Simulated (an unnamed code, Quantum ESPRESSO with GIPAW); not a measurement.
# From a field gradient to a quadrupolar line: 17O in LiSiNO

A plane-wave PAW calculation (PBEsol, the unnamed code) gives this electric field gradient, in 10²¹ V/m² and Cartesian axes, at one O site of LiSiNO (atom 5; non-bridging on Si; 4 neighbours; site symmetry 1):

```
     -0.9150        2.6224        0.4071
      2.6224        2.7066        1.5842
      0.4071        1.5842       -1.7916
```

17O has spin 5/2, Q = -0.02558 barn and |γ|/2π = 5.7742 MHz/T. The cell is the Pca2_1 form of a database entry, atoms relaxed, static and at 0 K. The PAW files were made for PBE.

**Task.** Find C_Q, η_Q and ν_Q, and the shift and width of the central transition under fast MAS at 9.4 T and 20 T.

1. The tensor is symmetric and traceless. Its eigenvalues, ordered by size, are V_xx = -1.8765, V_yy = -2.6111 and V_zz = 4.4876.

2. η_Q = (V_xx − V_yy)/V_zz = 0.164.

3. C_Q = eQV_zz/h. One unit of 10²¹ V/m² with one barn gives 24.18 MHz, so C_Q = 24.18 × −0.02558 × 4.4876 = -2.776 MHz. A spectrum shows its size, not its sign.

4. ν_Q = 3C_Q/[2I(2I−1)] = 0.416 MHz in size, and P_Q = |C_Q|√(1 + η²/3) = 2.788 MHz.

5. The resonances lie at ν0 = 54.28 and 115.48 MHz, so ν_Q/ν0 is 0.008 at most and second order holds. The centre of gravity moves by δ_Q = −(3/40)(P_Q/ν0)² F × 10⁶ ppm, with F = [I(I+1) − 3/4]/[I²(2I−1)²] = 0.08: -15.8 ppm at 9.4 T and -3.50 ppm at 20 T.

6. Summing the second-order term over orientations gives a full width of 35.5 ppm (1.9 kHz) and 7.84 ppm (0.90 kHz). In ppm both fall as 1/B²: (9.4/20)² = 0.221. The spinning rate must pass the static width for this shape to show cleanly.

Run time: 4.3 s on 4 threads of Arm Neoverse V1, shared host (unnamed code, SCF and fields at the nuclei, PBEsol, LiSiNO, 16 atoms, k-mesh 4×3×4, cutoff 420 eV).

[Banner, clock, file and message-heading lines were taken out of the pw.x and gipaw.x logs.]

[Logs are printed without paths, hosts, clocks, repeated set-up lines and the standing remarks that a program may print on its own settings, such as how far it seeks lower states.]

[Hosts, paths, dates, database ids (printed as entryN), source tags and the programs' standing remarks are cut or masked in the printed files.]

[This study's Quantum ESPRESSO runs used a patched development version (8.0dev).]
